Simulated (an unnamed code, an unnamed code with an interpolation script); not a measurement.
**G0W0 band structure of NaTaO3 (P4/mbm)**

G0W0 gives levels on a mesh alone; what do the bands of NaTaO3 (P4/mbm) look like between the points?

Calculated with the unnamed code; LDA, Wannier functions and G0W0, plane waves, PAW.

### 1. Set-up

Symmetry: P4/mbm, No. 127, tetragonal system. The conventional cell has a = 5.550 Å, b = 5.550 Å, c = 3.933 Å, α = 90.00°, β = 90.00°, γ = 90.00°. Nearest to Na lie 12 O at 2.65 to 2.91 Å. Nearest to Ta lie 6 O at 1.97 Å. Nearest to O lie 2 Ta at 1.97 Å and 4 Na at 2.78 Å. Nearest to O lie 2 Ta at 1.97 Å and 4 Na at 2.65 to 2.91 Å. Farther neighbours and most contacts between anions are not listed.

The cell and positions come from the Crystallography Open Database and are kept as given unless a step says otherwise. Spin-orbit coupling is left out unless a step names it.

### 2. LDA bands

Levels along a band path, at the cheap level, show where the edges lie and whether the meshes to come will hold them.

This step: DFT, LDA, plane waves, PAW; PAW set soft_1.

File input.yaml:

```yaml
crystal:
  lattice:
    - [5.5503, 0.0, 0.0]
    - [0.0, 5.5503, 0.0]
    - [0.0, 0.0, 3.9335]
  atoms:
    - { symbol: Na, position: [0.0, 0.5, 0.5] }
    - { symbol: Na, position: [0.5, 0.0, 0.5] }
    - { symbol: Ta, position: [0.0, 0.0, 0.0] }
    - { symbol: Ta, position: [0.5, 0.5, 0.0] }
    - { symbol: O, position: [0.0, 0.0, 0.5] }
    - { symbol: O, position: [0.5, 0.5, 0.5] }
    - { symbol: O, position: [0.2741, 0.7741, 0.0] }
    - { symbol: O, position: [0.2259, 0.2741, 0.0] }
    - { symbol: O, position: [0.7259, 0.2259, 0.0] }
    - { symbol: O, position: [0.7741, 0.7259, 0.0] }
kpoints:
  mp_grid: { grid: [4, 4, 4] }
  band_path:
    path:
      - [[0.0, 0.0, 0.0], [0.0, 0.5, 0.0], [0.5, 0.5, 0.0], [0.0, 0.0, 0.0], [0.0, 0.0, 0.5], [0.0, 0.5, 0.5], [0.5, 0.5, 0.5], [0.0, 0.0, 0.5]]
      - [[0.0, 0.5, 0.0], [0.0, 0.5, 0.5]]
      - [[0.5, 0.5, 0.0], [0.5, 0.5, 0.5]]
    npoints: 10
hamiltonian:
  xc: lda
  pseudopotentials: { kind: paw, paw: { folder: soft_1 }, xc_functional: pbe }
scf:
  occupations: { method: fermi_dirac, width: 0.02 }
  n_extra_bands: 64
output:
  eigenvalues: true
  forces: true
  stress: true
  fatbands: true
  write_density: true
  write_potential: true
  elf: true
  volumetric_format: npy
```

Started as:

```console
dft run input.yaml --threads 2 --pin off --max-ram 92160MiB --backend cuda --events-out ev --progress --plain --runs-dir out --devices 1 --max-vram 13GiB
```

Numbers of over 12 decimals in the logs are rounded to 6 here.

What it wrote:

```text
scf.n_extra_bands = 64 over 40 filled bands (N_el = 80.0): the run solves 104 bands
GPUs: using 1 of 1 available (devices: 1).
Engine: dft, x86_64-unknown-linux-gnu
Pseudopotentials: kind: paw
Pseudopotential: Na, paw, valence charge 9, recommended cutoff 420 eV (normal), soft_1/Na.paw
Pseudopotential: Ta, paw, valence charge 13, recommended cutoff 420 eV (normal), soft_1/Ta.paw
Pseudopotential: O, paw, valence charge 6, recommended cutoff 420 eV (normal), soft_1/O.paw
Functional definition: SPW92
  exchange = slater_x
  correlation = pw_c
device memory: the entry about to start is reckoned to put 3.3 GiB on a device that reports 40.6 GiB free (of which the cap on the GPU budget leaves the run 13.0 GiB)
GPU FFT provider: cuFFT
GPU libraries: cuBLAS 13.8.2, cuFFT 12.4.0, cuSOLVER 12.3.4
Crystal: 10 atoms, lattice volume = 121.175 Å³
Basis set: ecut = 420 eV, 2393 PW (Γ)
Bands: 104, of which v1, the nominal top of the filled ones, is band 40 counted from 1 (39 counted from 0)
Symmetry: 16 space group operations
Space group: P4/mbm (ITA 127), of the structure as read, at distance tolerance 4.9e-5 Å
k-points: 18 of 64
Non-local potential: Na, projectors of the file, l = 0: 3, l = 1: 2, l = 2: 1
Non-local potential: Ta, projectors of the file, l = 0: 3, l = 1: 2, l = 2: 2, l = 3: 1
Non-local potential: O, projectors of the file, l = 0: 2, l = 1: 2, l = 2: 1
PAW form: soft (Blöchl's): semilocal exchange-correlation on the pseudo side does not see the compensation charge
PAW frozen core: Na, regenerated for the run's functional, and the local potential with it (the file was generated under x = pbe(κ = 0.804, μ = 0.219515), c = pbe(β = 0.066725))
PAW frozen core: Ta, regenerated for the run's functional, and the local potential with it (the file was generated under x = pbe(κ = 0.804, μ = 0.219515), c = pbe(β = 0.066725))
PAW frozen core: O, regenerated for the run's functional, and the local potential with it (the file was generated under x = pbe(κ = 0.804, μ = 0.219515), c = pbe(β = 0.066725))
PAW one-centre angular grid: Na, 110 points (default); XC on 64 Gauss nodes
PAW one-centre angular grid: Ta, 590 points (default); XC on 64 Gauss nodes
PAW one-centre angular grid: O, 110 points (default); XC on 64 Gauss nodes
Initial density: superposition of atomic densities (chi_scale 0.1, normalization cell, long waves kept (reshape's long-wave potential 0.00 eV rms))
Initial wavefunctions: pseudopotential atomic-orbital guess
GPU buffer pool allocated for 43200 grid points (all kernels)
GPU transforms: local potential and band sums: pruned to the plane-wave sphere, on 40×40×27
Functional: x = slater, c = lda
SCF iter   1: F=—  HF=-25644.484465 eV  |F-HF|=—  |Δ(HF+E_count)|=         —  Δρ=6.63e-2  dr2=3.29e0  ethr=3.10e-3  ⟨swp⟩=5.6  Hψ=8622  notcnv=0  defer=476
preconditioner: auto → Resta (q_TF=auto, 2.546 Å⁻¹)  ε∞=1.8  [insulator: Δε(μ)=2.509 eV  Ē_g=29.757 eV  σ=0.020 eV  W_gap=1.00  n_scr=38 (ndim 8)  ℏωp=26.1 eV  f_vac=0.000  D(μ)=0.00/eV (n_scr^D=0)  ε∞_Penn≈1.8]
SCF iter   2: F=—  HF=-25643.578781 eV  |F-HF|=—  |Δ(HF+E_count)|=   9.06e-1  Δρ=3.00e-2  dr2=8.03e-1  ethr=3.10e-3  ⟨swp⟩=2.0  Hψ=2541  notcnv=0  defer=921
SCF iter   3: F=—  HF=-25643.417252 eV  |F-HF|=—  |Δ(HF+E_count)|=   1.62e-1  Δρ=5.27e-3  dr2=3.29e-2  ethr=1.00e-3  ⟨swp⟩=2.0  Hψ=1498  notcnv=0  defer=1031
SCF iter   4: F=—  HF=-25643.412296 eV  |F-HF|=—  |Δ(HF+E_count)|=   4.96e-3  Δρ=5.83e-4  dr2=2.22e-4  ethr=4.11e-5  ⟨swp⟩=2.1  Hψ=1281  notcnv=0  defer=1033
SCF iter   5: F=—  HF=-25643.412028 eV  |F-HF|=—  |Δ(HF+E_count)|=   2.68e-4  Δρ=7.54e-5  dr2=6.17e-6  ethr=2.78e-7  ⟨swp⟩=2.3  Hψ=1415  notcnv=0  defer=1033
SCF iter   6: F=—  HF=-25643.412227 eV  |F-HF|=—  |Δ(HF+E_count)|=   2.00e-4  Δρ=8.83e-6  dr2=7.87e-8  ethr=1.25e-10  ⟨swp⟩=18.1  Hψ=18030  notcnv=0
SCF iter   7: F=-25643.412227 eV  HF=-25643.412227 eV  |F-HF|=1.20e-9  |Δ(HF+E_count)|=   1.20e-9  Δρ=1.99e-6  dr2=2.89e-9  ethr=9.83e-11  ⟨swp⟩=5.8  Hψ=6131  notcnv=0
SCF 1 converged in 7 iterations: F = -25643.412227 eV  dr2 = 2.89e-9
[...]
device memory: the entry about to start is reckoned to put 2.9 GiB on a device that reports 40.6 GiB free (of which the cap on the GPU budget leaves the run 13.0 GiB)
NSCF: frozen V_eff on 93 k-points
SCF converged after 7 iterations
Free energy (F): -25643.412227 eV
Harris-Foulkes:  -25643.412227 eV  (|F-HF|=1.20e-9)
Internal energy: -25643.412227 eV  (E = F + TS)
E sigma→0 (E₀):  -25643.412227 eV
Fermi energy:    8.472727 eV
--- Per-component energies (eV) ---
  E_band       = -838.500024
  E_kinetic    = 2007.712199
  E_local      = -6227.047716  (includes V_loc(G=0)·N_el)
  E_nonlocal   = 876.697258
  E_hartree    = 2142.935742
  E_xc         = -1128.672152
  E_vxc        = -1101.393807  (∫ρ·V_xc dr)
  E_paw        = -17576.409455  (= ΣΔE_a)
  E_vpaw       = -680.345214  (= ΣTr[D̂ρ^β])
  E_aug_tail   = 0.005176  (compensation charges beyond the density's cutoff)
  E_ewald      = -5740.014583
  E_core_change = 1.381303  (= ΣΔE_core)
  E_smearing   = -0.000000  (= −TS)
  E_closure    = -0.000000  (closes the sum)
  Σ components = -25643.412227   (vs F -25643.412227, Δ=0.00e0)
--- Forces (eV/Å), atoms counted from 1 ---
  atom   1  Na     0.00000000     0.00000000     0.00000000
  atom   2  Na     0.00000000    -0.00000000     0.00000000
  atom   3  Ta     0.00000000     0.00000000     0.00000000
  atom   4  Ta     0.00000000    -0.00000000     0.00000000
  atom   5  O      0.00000000     0.00000000     0.00000000
  atom   6  O      0.00000000    -0.00000000     0.00000000
  atom   7  O      0.07853820     0.07853820     0.00000000
  atom   8  O     -0.07853820     0.07853820     0.00000000
  atom   9  O     -0.07853820    -0.07853820     0.00000000
  atom  10  O      0.07853820    -0.07853820     0.00000000
  max |Σ_I F_I| component: 0.00e0 eV/Å
--- Stress (GPa, compression-positive) ---
       -4.107032       0.000000       0.000000
        0.000000      -4.107032       0.000000
        0.000000       0.000000      -3.261667
  P = ⅓ Tr σ = -3.8252 GPa (-38.252 kbar)
--- Band table (eV; the first three rows and the last of 18) ---
  k-point 0: bands = [... 36 lower, 6.5985, 6.6165, 6.6165, 7.1850, 9.5914, 9.5914, 9.6586, 12.0261, ... 60 higher]
  k-point 1: bands = [... 36 lower, 6.5475, 6.7438, 6.7438, 7.2039, 9.7087, 11.1558, 11.1558, 13.0633, ... 60 higher]
  k-point 2: bands = [... 36 lower, 6.5443, 7.2196, 7.3408, 7.3408, 9.7600, 12.5475, 12.5475, 13.6586, ... 60 higher]
  k-point 17: bands = [... 36 lower, 5.7575, 5.7575, 7.3117, 7.3117, 12.4859, 12.4859, 12.6053, 12.6053, ... 60 higher]
```

It took 9.4 s on 1 × NVIDIA H100 80GB HBM3 (shared by 6 runs) with 2 threads of AMD EPYC 7R13 (Zen 3), shared host; peak memory 1 GiB; 12 s of CPU time.

Numbers from this step:

```yaml
pressure: -3.825 GPa
filled_bands: 40
gap: 2.251 eV
valence_top_at: Z
conduction_bottom_at: Γ
least_direct_gap: 2.406 eV
```

The gap is indirect, with the least direct gap 0.16 eV higher.

ELF in the ac plane at fractional y = 0.000, with atoms of Na and Ta and O within 0.2 Å of it. It is the smooth field of the valence electrons, not physical close to the nuclei.

Ten even steps from '0' (0.01) to '9' (0.80), each cell a mean:
```
595111000011277
851010000000037
432100021000134
997201677301599
599403635601797
798302756501699
875100365100368
421000000000013
883110000011169
185111000011285
```
Columns run along a (5.6 Å), rows up along c (3.9 Å). Atoms in or near the plane, at fractional coordinates: Na at (0.50, 0.50), Ta at (0.00, 0.00), O at (0.00, 0.50).

Electrostatic potential energy in the ac plane at fractional y = 0.000, with atoms of Na and Ta and O within 0.2 Å of it. With pseudopotentials it is smooth inside the atoms' cores, unlike the true potential.

Ten even steps from '_' (-60 eV) to '@' (13 eV), each cell a mean:
```
__::**%%@@@@@@@@@@@@@@@@##==..
==++##@@@@@@@@@@@@@@@@@@%%**==
##%%@@@@@@@@@@%%%%@@@@@@@@%%%%
++##@@@@@@@@**::==%%@@@@@@%%++
::++@@@@@@%%::____**@@@@@@##--
--++@@@@@@%%==__..**@@@@@@%%==
##%%@@@@@@@@%%**##@@@@@@@@@@##
**##%%@@@@@@@@@@@@@@@@@@@@%%**
..--**%%@@@@@@@@@@@@@@@@%%++::
__..++%%@@@@@@@@@@@@@@@@##--__
```
Columns run along a (5.6 Å; values clipped at the 3rd and 97th percentile), rows up along c (3.9 Å). Atoms in or near the plane, at fractional coordinates: Na at (0.50, 0.50), Ta at (0.00, 0.00), O at (0.00, 0.50).

### 3. Wannier functions (O:2p Ta:5d) on 8×8×8

Localised functions give a small Hamiltonian that interpolates between mesh points at no cost.

This step: maximally localised Wannier functions, LDA, plane waves, PAW; PAW set soft_1.

input.yaml, the sections that differ from step 2:

```yaml
kpoints:
  mp_grid: { grid: [4, 4, 4] }
scf:
  occupations: { method: fixed }
  n_extra_bands: 64
output:
  wannier:
    kmesh: [8, 8, 8]
    projections: [{ species: O, l: p, shell: 2 }, { species: Ta, l: d, shell: 5 }]
    minimise: true
    write_hr: true
    seedname: w
    conv_tol: 1.0e-06
    max_iter: 20000
    stability_check: false
    disentanglement:
      window: [1.52, 21.07]
      frozen_window: [1.52, 11.99]
      conv_tol: 1.0e-08
# crystal, hamiltonian: as in step 2
```

What it wrote:

```text
[...]
GPUs: using 1 of 1 available (devices: 1).
[...]
GPU FFT provider: cuFFT
GPU libraries: cuBLAS 13.8.2, cuFFT 12.4.0, cuSOLVER 12.3.4
Crystal: 10 atoms, lattice volume = 121.175 Å³
Basis set: ecut = 420 eV, 2393 PW (Γ)
Bands: 104, of which v1, the nominal top of the filled ones, is band 40 counted from 1 (39 counted from 0)
Symmetry: 16 space group operations
[...]
k-points: 18 of 64
[...]
GPU buffer pool allocated for 43200 grid points (all kernels)
[...]
SCF iter   1: F=—  HF=-25644.484661 eV  |F-HF|=—  |Δ(HF+E_count)|=         —  Δρ=6.63e-2  dr2=3.29e0  ethr=3.10e-3  ⟨swp⟩=4.0  Hψ=6512  notcnv=0  defer=1060
[...]
SCF iter   9: F=-25643.412227 eV  HF=-25643.412227 eV  |F-HF|=1.56e-9  |Δ(HF+E_count)|=   1.11e-7  Δρ=1.46e-6  dr2=2.01e-9  ethr=1.25e-10  ⟨swp⟩=13.2  Hψ=13122  notcnv=0
SCF 1 converged in 9 iterations: F = -25643.412227 eV  dr2 = 2.01e-9
[...]
NSCF: frozen V_eff on 18 k-points
the band table was solved once the SCF had ended and its energy, with any forces and stress, was formed, with the checks that follow a solve (6831 applications of the Hamiltonian). They found nothing against the state; the energy, forces and stress were not computed again (output.eigenvalues in the input reference)
[...]
the Wannier pass solved 79 of the 512 points of its mesh, and has the states at the others by symmetry: states obtained by the crystal's operations at points that were solved too leave a residual of 4.22e-13 eV (read by the count's bands and the next), within 6.67e-6 eV
SCF converged after 9 iterations
Free energy (F): -25643.412227 eV
[...]
Internal energy: -25643.412227 eV  (E = F + TS)
E sigma→0 (E₀):  -25643.412227 eV
Fermi energy:    7.340806 eV
[...]
--- Band table (eV; the first three rows and the last of 18) ---
  k-point 0: bands = [... 36 lower, 6.5985, 6.6165, 6.6165, 7.1850, 9.5914, 9.5914, 9.6586, 12.0261, ... 60 higher]
  k-point 1: bands = [... 36 lower, 6.5475, 6.7438, 6.7438, 7.2039, 9.7087, 11.1558, 11.1558, 13.0633, ... 60 higher]
  k-point 2: bands = [... 36 lower, 6.5443, 7.2196, 7.3408, 7.3408, 9.7600, 12.5475, 12.5475, 13.6586, ... 60 higher]
  k-point 17: bands = [... 36 lower, 5.7575, 5.7575, 7.3117, 7.3117, 12.4859, 12.4859, 12.6053, 12.6053, ... 60 higher]
Wannier search: line search 1 of at most 20000: gauge-dependent spread (as the search counts it) 1.2982092 Å², largest recent change 2.4e-1 Å² against conv_tol 1.0e-6 Å², 0 stops escaped
```

Wall time 23 s (1 × NVIDIA H100 80GB HBM3 (shared by 6 runs) with 2 threads); peak memory 1.7 GiB.

This step gave:

```yaml
gauge_invariant_spread: 28.39 Å²
diagonal_spread: 8.35e-5 Å²
off_diagonal_spread: 0.5769 Å²
total_spread: 28.97 Å²
least_projectability: 0.3895
localisation_steps: 70
disentanglement_steps: 325
r_m_s_interpolation_error: 3.36e-4 eV
r_m_s_error_near_the_gap: 4.92e-4 eV
```

Near the gap the model misses directly solved bands by 0.5 meV r.m.s. and by 9 meV at most in the window tested. This tests the starting bands, not the corrections carried with them.

Wannier functions, by row:

| function | x (Å) | y (Å) | z (Å) | spread (Å²) | nearest atom | distance (Å) |
| --- | --- | --- | --- | --- | --- | --- |
| 1 | 0 | 0 | 1.967 | 0.878 | O5 | 0 |
| 2 | 0 | 0 | 1.967 | 0.81 | O5 | 0 |
| 3 | 0 | 0 | 1.967 | 0.81 | O5 | 0 |
| 4 | 2.775 | 2.775 | 1.967 | 0.878 | O6 | 0 |
| 5 | 2.775 | 2.775 | 1.967 | 0.81 | O6 | 0 |
| 6 | 2.775 | 2.775 | 1.967 | 0.81 | O6 | 0 |
| 7 | 1.523 | 4.298 | 0 | 0.811 | O7 | 0.002 |
| 8 | 1.532 | 4.297 | 0 | 0.843 | O7 | 0.011 |
| 9 | 1.522 | 4.307 | 0 | 0.843 | O7 | 0.011 |
| 10 | 1.252 | 1.523 | 0 | 0.811 | O8 | 0.002 |
| 11 | 1.243 | 1.522 | 0 | 0.843 | O8 | 0.011 |
| 12 | 1.254 | 1.532 | 0 | 0.843 | O8 | 0.011 |
| 13 | 4.027 | 1.252 | 0 | 0.811 | O9 | 0.002 |
| 14 | 4.018 | 1.254 | 0 | 0.843 | O9 | 0.011 |
| 15 | 4.029 | 1.243 | 0 | 0.843 | O9 | 0.011 |
| 16 | 4.298 | 4.027 | 0 | 0.811 | O10 | 0.002 |
| 17 | 4.307 | 4.029 | 0 | 0.843 | O10 | 0.011 |
| 18 | 4.297 | 4.018 | 0 | 0.843 | O10 | 0.011 |
| 19 | 0 | 0 | 0 | 1.395 | Ta3 | 0 |
| 20 | 0 | 0 | 0 | 1.398 | Ta3 | 0 |
| 21 | 0 | 0 | 0 | 1.398 | Ta3 | 0 |
| 22 | 0 | 0 | 0 | 1.389 | Ta3 | 0 |
| 23 | 0 | 0 | 0 | 1.412 | Ta3 | 0 |
| 24 | 2.775 | 2.775 | 0 | 1.395 | Ta4 | 0 |
| 25 | 2.775 | 2.775 | 0 | 1.398 | Ta4 | 0 |
| 26 | 2.775 | 2.775 | 0 | 1.398 | Ta4 | 0 |
| 27 | 2.775 | 2.775 | 0 | 1.389 | Ta4 | 0 |
| 28 | 2.775 | 2.775 | 0 | 1.412 | Ta4 | 0 |

Frozen up to 4.65 eV; above it the model need not follow the bands. The electronic bands at the labelled points (eV, zero at the valence-band top):

| point | band 37 | band 38 | band 39 | band 40 | band 41 | band 42 | band 43 | band 44 |
| --- | --- | --- | --- | --- | --- | --- | --- | --- |
| Γ | -0.74 | -0.72 | -0.72 | -0.16 | 2.25 | 2.25 | 2.32 | 5.21 |
| halfway | -1.24 | -0.97 | -0.95 | -0.31 | 2.72 | 2.80 | 3.17 | 4.78 |
| X | -1.29 | -1.29 | -0.69 | -0.69 | 3.76 | 3.76 | 3.89 | 3.89 |
| halfway | -1.11 | -1.11 | -1.06 | -1.06 | 2.83 | 2.83 | 4.76 | 4.76 |
| M | -0.83 | -0.83 | -0.83 | -0.83 | 2.36 | 2.36 | 5.08 | 5.08 |
| halfway | -1.31 | -0.83 | -0.83 | -0.59 | 2.31 | 3.79 | 3.84 | 3.86 |
| Γ | -0.74 | -0.72 | -0.72 | -0.16 | 2.25 | 2.25 | 2.32 | 5.21 |
| halfway | -0.79 | -0.60 | -0.60 | -0.14 | 2.37 | 3.81 | 3.81 | 5.80 |
| Z | -0.80 | -0.12 | 0.00 | 0.00 | 2.42 | 5.21 | 5.21 | 6.32 |
| halfway | -1.00 | -0.31 | -0.19 | -0.10 | 3.25 | 5.32 | 5.39 | 6.00 |
| R | -0.76 | -0.76 | -0.45 | -0.45 | 4.71 | 4.71 | 5.73 | 5.73 |
| halfway | -1.26 | -1.26 | -0.16 | -0.16 | 4.95 | 4.95 | 5.40 | 5.40 |
| A | -1.58 | -1.58 | -0.03 | -0.03 | 5.15 | 5.15 | 5.26 | 5.26 |
| halfway | -0.63 | -0.60 | -0.58 | -0.01 | 3.90 | 5.24 | 5.72 | 5.77 |
| Z | -0.80 | -0.12 | 0.00 | 0.00 | 2.42 | 5.21 | 5.21 | 6.32 |
| jump to X | -1.29 | -1.29 | -0.69 | -0.69 | 3.76 | 3.76 | 3.89 | 3.89 |
| halfway | -0.84 | -0.84 | -0.58 | -0.58 | 4.41 | 4.41 | 4.75 | 4.75 |
| R | -0.76 | -0.76 | -0.45 | -0.45 | 4.71 | 4.71 | 5.73 | 5.73 |
| jump to M | -0.83 | -0.83 | -0.83 | -0.83 | 2.36 | 2.36 | 5.08 | 5.08 |
| halfway | -1.39 | -1.39 | -0.57 | -0.57 | 3.89 | 3.89 | 5.12 | 5.12 |
| A | -1.58 | -1.58 | -0.03 | -0.03 | 5.15 | 5.15 | 5.26 | 5.26 |

The same for Kohn-Sham, solved directly:

| point | band 37 | band 38 | band 39 | band 40 | band 41 | band 42 | band 43 | band 44 |
| --- | --- | --- | --- | --- | --- | --- | --- | --- |
| Γ | -0.74 | -0.72 | -0.72 | -0.16 | 2.25 | 2.25 | 2.32 | 4.69 |
| X | -1.29 | -1.29 | -0.69 | -0.69 | 3.76 | 3.76 | 3.89 | 3.89 |
| M | -0.83 | -0.83 | -0.83 | -0.83 | 2.36 | 2.36 | 5.08 | 5.08 |
| Γ | -0.74 | -0.72 | -0.72 | -0.16 | 2.25 | 2.25 | 2.32 | 4.69 |
| Z | -0.80 | -0.12 | 0.00 | 0.00 | 2.42 | 5.21 | 5.21 | 6.32 |
| R | -0.76 | -0.76 | -0.45 | -0.45 | 4.69 | 4.69 | 5.67 | 5.67 |
| A | -1.58 | -1.58 | -0.03 | -0.03 | 5.15 | 5.15 | 5.26 | 5.26 |
| Z | -0.80 | -0.12 | 0.00 | 0.00 | 2.42 | 5.21 | 5.21 | 6.32 |
| X | -1.29 | -1.29 | -0.69 | -0.69 | 3.76 | 3.76 | 3.89 | 3.89 |
| R | -0.76 | -0.76 | -0.45 | -0.45 | 4.69 | 4.69 | 5.67 | 5.67 |
| M | -0.83 | -0.83 | -0.83 | -0.83 | 2.36 | 2.36 | 5.08 | 5.08 |
| A | -1.58 | -1.58 | -0.03 | -0.03 | 5.15 | 5.15 | 5.26 | 5.26 |

(Part 1 of 3 ends here.)

[Paths, hosts, dates, memory and timing lines, banners, echoed tables and standing remarks are left out of the program output.]

[Logs are printed without paths, hosts, clocks, repeated set-up lines and the standing remarks that a program may print on its own settings, such as how far it seeks lower states.]

[Runs of the session that timed out or met a known fault of the program may be left out.]

[Hosts, paths, dates, database ids (printed as entryN), source tags and the programs' standing remarks are cut or masked in the printed files.]
